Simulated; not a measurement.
# Charge state 0 of Na_i (void) in ZnS (F-43m), part 2 of 2

Aim: the structure, spin and electronic states of Na_i (void) in ZnS (F-43m) with charge 0. The model is a cell of 54 host atoms with 1 Na put in.

Plane-wave PAW DFT, r2SCAN; relaxation and single points of a defect supercell.

So far: The starting structure; Geometry, r2SCAN.

### Step 2. Geometry, r2SCAN (continued)

Level of this step: plane-wave PAW DFT, r2SCAN; relaxation of all atoms of a defect supercell; PAW set soft_1.

Step by step:

| step | energy less that of the first step (eV) | largest force component (eV/Å) |
| --- | --- | --- |
| 1 | 0.0000 | 1.6830 |
| 2 | -1.0324 | 1.0023 |
| 3 | -1.4634 | 0.0681 |
| 4 | -1.4659 | 0.0835 |
| 5 | -1.4646 | 0.0463 |
| 6 | -1.4675 | 0.0249 |
| 7 | -1.4680 | 0.0051 |

Relaxation step 5 was tried and not accepted.

The atoms that moved most (Å, from the sites as typed, ahead of the random displacement, the mean shift of all atoms taken out):

| atom | dx | dy | dz | length |
| --- | --- | --- | --- | --- |
| Zn17 | -0.136 | -0.135 | -0.134 | 0.234 |
| Zn35 | -0.138 | 0.131 | 0.132 | 0.231 |
| Zn5 | 0.130 | -0.138 | 0.130 | 0.230 |
| Zn13 | 0.129 | 0.130 | -0.138 | 0.229 |
| S28 | -0.063 | 0.071 | 0.070 | 0.118 |
| S40 | 0.069 | -0.063 | 0.069 | 0.117 |
| S46 | -0.067 | -0.067 | -0.067 | 0.116 |
| S44 | 0.069 | 0.069 | -0.063 | 0.116 |

The largest force component ends at 0.0051 eV/Å, within the tolerance of 0.02 eV/Å. The energy fell by 1.47 eV, counted from the randomly displaced start.

Neighbours of Na55 at the end:

| atom | distance (Å) |
| --- | --- |
| Zn5 | 2.563 |
| Zn35 | 2.563 |
| Zn13 | 2.564 |
| Zn17 | 2.570 |
| S10 | 2.692 |
| S52 | 2.693 |
| S16 | 2.694 |
| S48 | 2.694 |
| S12 | 2.694 |
| S54 | 2.695 |

### Step 3. Single point

The relaxed structure is kept and the sampling changed to a 2×2×2 shifted mesh. This run also reports how far each state near the gap is spread, and the spin density at the nuclei.

The sampling is now a 2×2×2 shifted mesh.

q0_M1.point/input.yaml

```yaml
crystal:
  checkpoint: "../q0_M1.relax.run"
  host: checkpoint
basis:
  ecutwfc: 500
  xc_grid: 2
hamiltonian:
  xc: r2scan
  pseudopotentials: { kind: paw, paw: { folder: soft_1 } }
kpoints:
  mp_grid: { grid: [2, 2, 2], shift: [0.5, 0.5, 0.5] }
magnetization:
  spin_polarized: true
  initial_magnetization: 1
  spin_locking: { lock_magnetization: hard }
scf:
  occupations: { method: fermi_dirac, width: 0.01 }
  max_iter: 60
output:
  forces: true
  eigenvalues: true
  charged_corrections:
    epsilon: 6.09
    static_epsilon: 9.21
    defect_position: [0.083333, 0.75, 0.75]
  eigenstates: { localisation: true }
  populations: true
  efg: {}
  band_densities: [{ bands: [v1, v1] }, { bands: [c1, c1] }]
  write_density: true
  write_potential: true
  volumetric_format: npy
checkpoint:
  read: "../q0_M1.relax.run"
  write: "../q0_M1.point.run"
  compress: false
  write_wavefunctions: false
  write_every: 100000
```

Launch:

```
$ dft run input.yaml --threads 4 --pin off --max-ram 15073MiB --backend cpu --events-out ev --progress --plain --runs-dir out
```

Numbers of over 12 decimals in the logs are rounded to 6 here.

What it wrote:

```text
[...]
crystal.checkpoint: the structure is that of <dir>, a `relax` run, at its step 7: its result, under r2scan at a charge of 0 e; 55 atoms read, 0 with a starting moment; crystal.structure_sha256 for this input is
[...]
Crystal: 55 atoms, lattice volume = 1057.178 Å³
Basis set: ecut = 500 eV, 26813 PW (Γ), exchange–correlation on 180×180×180 points (8 copies of the dense FFT grid, shifted against one another)
Bands: 303, of which v1, the nominal top of the filled ones, is band 248 counted from 1 (247 counted from 0)
Symmetry: 1 space group operations
[...]
k-points: 4 of 8 (time reversal used)
[...]
Stability of the state it starts from, as read at its close in the collinear treatment: not read, because the mixer in use, unlike msr1, does not test its closes by its own steps (another_mixer); its run was given moments
Starting moments: Σ|m| = 1 μB on 55 of 55 sites; this step starts from the density that it was given
[...]
SCF iter  11: F=-115789.275185 eV  HF=-115789.275185 eV  |F-HF|=2.82e-9  |Δ(HF+E_count)|=   2.94e-7  Δρ=1.01e-6 (↑1.01e-6 ↓9.93e-7)  dr2=3.42e-8  dr2_τ=2.66e-10  dr2_m=4.21e-10  M=1.000 μB ∫|m|=1.032 μB  ethr=2.02e-11  ⟨swp⟩=25.1  Hψ=24931  notcnv=0
SCF 1 converged in 11 iterations: F = -115789.275185 eV  dr2 = 3.42e-8
[...]
this state was not tested for a lower state beside it, because the mixer in use, unlike msr1, does not test its closes by its own steps (another_mixer; see scf.mixing.algorithm and scf.lower_state_search)
SCF converged after 11 iterations
Magnetization: 1.0000 μB (248.0000 up, 247.0000 down)
Absolute magnetization: 1.0489 μB (∫|ρ↑−ρ↓|, with the PAW one-centre terms)
[...]
Per-site moments (μB) at R_I (Å): [(0.00574281, 0.961261), (0.00750618, 0.955892), (0.00532105, 0.958076), [... 52 left out ...]
Free energy (F): -115789.275185 eV
[...]
Internal energy: -115789.270164 eV  (E = F + TS)
E sigma→0 (E₀):  -115789.272675 eV
Entropy (-TS):   -0.005020 eV (-0.091 meV/atom)
Fermi energy:    9.195489 (↑ 9.543983, ↓ 7.257918) eV
[...]
--- Forces (eV/Å), atoms counted from 1 ---
  atom   1  Zn     0.01565449     0.02177445     0.02245107
  atom   2  S     -0.03952490    -0.02425303    -0.02603943
  [... 2 atoms left out ...]
  atom   5  Zn     0.05440515     0.01317145     0.05658632
  [... 4 atoms left out ...]
  atom  10  S     -0.06768674    -0.04030069    -0.03957427
  [... 2 atoms left out ...]
  atom  13  Zn     0.05672365     0.05566258     0.01505247
  [... 2 atoms left out ...]
  atom  16  S     -0.04166045    -0.04262246     0.00341421
  atom  17  Zn     0.02981713     0.02973317     0.02924203
  [... 17 atoms left out ...]
  atom  35  Zn     0.01321860     0.05410363     0.05367393
  [... 12 atoms left out ...]
  atom  48  S     -0.04008506    -0.04144846    -0.06781115
  [... 3 atoms left out ...]
  atom  52  S     -0.03994218    -0.06917521    -0.03972017
  [... 1 atom left out ...]
  atom  54  S      0.00238145    -0.04161752    -0.04335241
  atom  55  Na     0.00796050     0.00663828     0.00386935
  max |Σ_I F_I| component: 1.07e-3 eV/Å
--- PAW observables at the nuclei: V_zz in 10²¹ V/m², potentials from the cell's mean, atoms counted from 1 ---
  [... 8 lines on atoms farther from the defect left out ...]
  atom   5  Zn V_zz =    -4.940780   η = 0.0661   by run symmetry: allowed
            electrostatic potential = -3942.348268 V   contact ρ = 169883.782451 e/Å³   contact ρ_s (e/Å³): all electrons +3.403882, valence +3.442018
  [... 8 lines on atoms farther from the defect left out ...]
  atom  10  S  V_zz =    +1.898537   η = 0.2511   by run symmetry: allowed
[...]
atom  13  Zn V_zz =    -4.934874   η = 0.0723   by run symmetry: allowed
[...]
atom  16  S  V_zz =    +1.798291   η = 0.3951   by run symmetry: allowed
[...]
atom  17  Zn V_zz =    -5.319190   η = 0.0029   by run symmetry: allowed
[...]
atom  35  Zn V_zz =    -4.954138   η = 0.0619   by run symmetry: allowed
[...]
atom  48  S  V_zz =    +1.890730   η = 0.2420   by run symmetry: allowed
[...]
atom  52  S  V_zz =    +1.893740   η = 0.2473   by run symmetry: allowed
[...]
atom  54  S  V_zz =    +1.787420   η = 0.3892   by run symmetry: allowed
[...]
atom  55  Na V_zz =    -0.048191   η = 0.0471   by run symmetry: allowed
[...]
--- Band table (eV; the first three rows and the last of 8) ---
[...]
[... further k-points left out ...]
--- Löwdin populations: 55 sites ---
  site symbol       q [e]    m [muB]
     0     Zn     10.6875     0.0154
     1      S      7.1328     0.0081
  [... 2 atoms left out ...]
     4     Zn     10.7377     0.0527
  [... 4 atoms left out ...]
     9      S      7.1423     0.0167
  [... 2 atoms left out ...]
    12     Zn     10.7375     0.0525
  [... 2 atoms left out ...]
    15      S      7.1407     0.0155
    16     Zn     10.7307     0.0429
  [... 17 atoms left out ...]
    34     Zn     10.7380     0.0529
  [... 12 atoms left out ...]
    47      S      7.1423     0.0167
  [... 3 atoms left out ...]
    51      S      7.1423     0.0167
  [... 1 atom left out ...]
    53      S      7.1407     0.0155
    54     Na      8.4032     0.0108
  spilling = 0.010610 (of n_electrons = 495.000000)
--- Band densities, each state counted as filled ---
  window                                       electrons  max residual (eV)  cut levels
  bands: [v1, v1]                    1.000000 + 1.000000             9.7e-5           0
  bands: [c1, c1]                    1.000000 + 1.000000             6.8e-5           0
```

It took 8.7 min on 4 threads of Intel Xeon Platinum 8259CL at 2.50GHz (Skylake/Cascade Lake), shared host; peak memory 8.3 GiB; 31 min of CPU time.

Under r2SCAN at a 2×2×2 shifted mesh the largest force component on this structure is 0.09 eV/Å.

From eigenstates.tsv, first k-point; energies on the run's zero. The participation number counts the atoms that a state is spread over, of 55; bands count from 0.

| spin | band | energy (eV) | occupation | participation | largest share on | share |
| --- | --- | --- | --- | --- | --- | --- |
| down | 241 | 5.048 | 1.00 | 37.3 | S4 | 0.04 |
| down | 242 | 5.158 | 1.00 | 44.2 | S20 | 0.04 |
| down | 243 | 5.234 | 1.00 | 43.0 | S22 | 0.03 |
| down | 244 | 5.235 | 1.00 | 42.9 | S38 | 0.03 |
| down | 245 | 5.655 | 1.00 | 41.3 | S20 | 0.04 |
| down | 246 | 5.655 | 1.00 | 41.3 | S20 | 0.04 |
| down | 247 | 8.854 | 0.00 | 52.6 | Zn5 | 0.03 |
| down | 248 | 9.554 | 0.00 | 47.5 | Zn35 | 0.04 |
| down | 249 | 9.708 | 0.00 | 45.0 | Zn17 | 0.06 |
| down | 250 | 9.879 | 0.00 | 47.5 | Zn13 | 0.04 |
| down | 251 | 9.880 | 0.00 | 47.6 | Zn35 | 0.04 |
| up | 243 | 5.222 | 1.00 | 42.9 | S22 | 0.03 |
| up | 244 | 5.223 | 1.00 | 42.9 | S38 | 0.03 |
| up | 245 | 5.644 | 1.00 | 41.2 | S20 | 0.04 |
| up | 246 | 5.644 | 1.00 | 41.2 | S20 | 0.04 |
| up | 247 | 8.794 | 1.00 | 51.5 | Zn35 | 0.03 |
| up | 248 | 9.488 | 1.00 | 44.4 | Zn35 | 0.05 |
| up | 249 | 9.650 | 0.00 | 42.4 | Zn17 | 0.07 |
| up | 250 | 9.836 | 0.00 | 44.1 | Zn13 | 0.05 |
| up | 251 | 9.837 | 0.00 | 44.2 | Zn35 | 0.05 |
| up | 252 | 9.851 | 0.00 | 40.0 | Zn17 | 0.07 |
| up | 253 | 9.902 | 0.00 | 35.7 | Zn35 | 0.08 |

Löwdin populations of the atoms near the centre, and their excess over far atoms of the same element, which can also hold differences between inequivalent host sites (the log counts sites from 0):

| atom | distance from the centre (Å) | electrons | excess |
| --- | --- | --- | --- |
| Na55 | 0.00 | 8.403 | - |
| Zn5 | 2.56 | 10.738 | 0.054 |
| Zn35 | 2.57 | 10.738 | 0.054 |
| Zn17 | 2.57 | 10.731 | 0.047 |
| Zn13 | 2.57 | 10.738 | 0.053 |
| S52 | 2.69 | 7.142 | 0.011 |
| S10 | 2.69 | 7.142 | 0.010 |
| S48 | 2.69 | 7.142 | 0.010 |

The atoms' spheres hold 0.48 of the 1 μB, none over 0.02 μB.

Isotropic hyperfine couplings from the contact spin densities (Fermi contact term with core polarisation, no dipolar part), the largest:

| atom | isotope | distance from the centre (Å) | contact spin density (e/Å³) | A (MHz) |
| --- | --- | --- | --- | --- |
| Zn35 | 67Zn | 2.57 | 3.42 | 141.9 |
| Zn5 | 67Zn | 2.56 | 3.40 | 141.4 |
| Zn13 | 67Zn | 2.57 | 3.40 | 141.1 |
| Zn17 | 67Zn | 2.57 | 2.93 | 121.7 |
| S16 | 33S | 2.69 | 1.31 | 66.9 |
| S12 | 33S | 2.70 | 1.31 | 66.8 |
| S54 | 33S | 2.70 | 1.31 | 66.6 |
| S28 | 33S | 4.79 | 1.24 | 63.1 |
| S40 | 33S | 4.78 | 1.24 | 63.0 |
| S44 | 33S | 4.79 | 1.24 | 63.0 |

Spin density in the ac plane at fractional y = 0.750, through the centre, with atoms of Na within 0.45 Å of it.

Ten even steps from '0' (0.00 × 1e-3 e/Å³) to '9' (6.22 × 1e-3 e/Å³), each cell a mean:
```
87521001111221100011112211113567
65420000011221000000112110000135
23210000001221000000011110000001
00000000001111000000001110000000
00000000001111100000001111000000
00110011223322111011111111222211
21110013466643211111222112234443
53100013689985321111122211245666
65210002467997421111122211124556
65310000246897420001122210012455
55310000024676410000112210000135
34310000002454310000011110000012
22211000001223210000001111000001
12111101111112211111111111111111
22111111122211111111221111112222
22111111112221111111122110112222
12110001111221100000012110001111
11110000011221100000011110000011
11100000001111000000011110000001
11100000000111000000011111000001
22110000000111100000011111122222
43211111111111111111111112345565
75321112222211111122222112357899
97421112222221111112222211246789
```
Columns run along a (11.4 Å), rows up along c (11.4 Å). Atoms in or near the plane, at fractional coordinates: Na at (0.08, 0.75).

Electrostatic potential energy in the ac plane at fractional y = 0.750, through the centre, with atoms of Na within 0.45 Å of it. With pseudopotentials it is smooth inside the atoms' cores, unlike the true potential.

Values in eV, 13 rows by 16 columns, each cell a mean:
```
  3   9  10   9  -2  -7   7  10  10   2  -9   3  10  10   8   0
  5   7  10  10   9   7   8  10  10  10   7   7  10  10  10   7
 -6  -8   4   9  10  10  10  10  10  10  10  10  10  10  10   7
 -1 -12  -7   6   7   8  10  10   8   4   5   9  10   9   7   6
  4   5   5   7   2  -4   6  10   9  -2 -11   4  10   9   4  -5
  5   9  10  10   8   3   6   9  10   9   3   5   9  10   9   4
  9  10  10  10  10  10   9  10  10  10  10  10  10  10  10  10
 10  10  10   9   8   9  10  10   9   8   9  10  10  10   8   8
  2   9  10   7  -5  -2   9  10   8  -2  -6   7  10  10   4  -8
 -3   8  10   9   3  -4   6  10  10   5  -5   3   9  10   8  -2
  8   9  10  10  10   9   9  10  10  10   9   8  10  10  10   9
 10  10  10  10   9  10  10  10  10   9  10  10  10  10   9   9
  7  10  10   7  -1   4  10  10   8   1   1   9  10   9   4  -2
```
Columns run along a (11.4 Å; values clipped at the 3rd and 97th percentile), rows up along c (11.4 Å). Atoms in or near the plane, at fractional coordinates: Na at (0.08, 0.75).

Valence density in the ac plane at fractional y = 0.750, through the centre, with atoms of Na within 0.45 Å of it. It is the smooth field of the valence electrons, not physical close to the nuclei.

Ten steps, logarithmic in the rise over the least value, from '_' (0 e/Å³) to '@' (17 e/Å³), each cell a mean:
```
::..__________..::----::..__________..::----::..__________..::::
::....__________..::::::....________....::::::..__________....::
....______________........______________........______________..
......__________________________________________________________
::****==..______________________________________________________
::##@@@@++..____________________________________________________
..==%%@@##::__........____________..........____________........
....::==--..__....::::..__________..::----::..__________..::::::
::..__________....::--::..__________..::----::..________..::::--
::....__________....::::::..__________..::::::..__________..::::
....________________........____________........____________....
________________________________________________________________
________________________________________________________________
________________________________________________________________
______________........______________......______________........
::..__________..::--::..__________..::::--::..__________..::----
--::..________..::----::..__________..------::..________..::----
--::..__________..::::::....________....::--::..__________..::::
......____________........______________........______________..
________________________________________________________________
________________________________________________________________
__________________________________________________________..____
______________........______________......______________........
..____________..::--::..__________..::::--::..__________..::::::
```
Columns run along a (11.4 Å), rows up along c (11.4 Å). Atoms in or near the plane, at fractional coordinates: Na at (0.08, 0.75).

From the caveats of place-levels on the r2SCAN run of this state at a 2×2×2 shifted mesh, each cut to its opening words:

- charge 0 (1 μB): a band-filling correction moves a carrier to the host's band edge, which changes its energy by -0.738 eV
- charge 0 (1 μB): its alignment with the host at atomic sites is doubtful: the mean over the far sites moves by -0.0641 eV from their farther parts to their nearer, more than [...]
- charge 0 (1 μB): its moments are held at its close (magnetization.spin_locking), by a field of 0.345 eV a Bohr magneton, and its energy and levels are of the state that this [...]
- charge 0 (1 μB): flagged: stability check not made

### Step 4. Summary of results

```
charge                                                                 : 0
total moment                                                           : 1.00 μB, locked in the input
energy gained in the first finished relaxation of this state as set up : 1.47 eV, from the start as set up
largest displacement from the places given at the start                : 0.23 Å
neighbours of Na55                                                     : Zn 2.56, Zn 2.56, Zn 2.56, Zn 2.57, S 2.69, S 2.69, S 2.69, S 2.69, S 2.69, S 2.69 Å
states at the filling edge                                             : filled in part
```

In words: At charge 0 the cell relaxes by 1.47 eV from its start (a figure that depends in part on that start) in its first finished relaxation; after the last one (r2SCAN) atoms stand up to 0.23 Å from the places given at the start. place-levels (r2SCAN) holds charge 0 at 1 μB, and puts (+1/0) at 2.70 eV (with band filling) above the valence top, with a gap of 2.70 eV. The energy fell by 1.468 eV from the randomly displaced start; against the sites as typed, Zn17 ends farthest off, by 0.23 Å, once the mean shift is taken out. Under r2SCAN at a 2×2×2 shifted mesh, some levels at the filling edge are filled in part, under a smearing of 0.01 eV. Under r2SCAN at a 2×2×2 shifted mesh, the place-levels run that reads this state adds a band-filling term of -0.74 eV, which it does where it finds carriers beyond a band edge of the host. Under r2SCAN the spin or a carrier reads as spread out; as far as it is, those hyperfine couplings shrink as the cell grows and aren't those of a centre alone. Limits: r2SCAN makes the gap too small and tends to spread out bound carriers.

[Logs are printed without paths, hosts, clocks, repeated set-up lines and the standing remarks that a program may print on its own settings, such as how far it seeks lower states.]

[Hosts, paths, dates, database ids (printed as entryN), source tags and the programs' standing remarks are cut or masked in the printed files.]

[A defect's name tells the site on which it was built; relaxed atoms can leave that site.]

[For some hosts the program warned that the k-mesh of the response run may be too coarse for force constants and the static dielectric constant; such warnings are not shown here.]
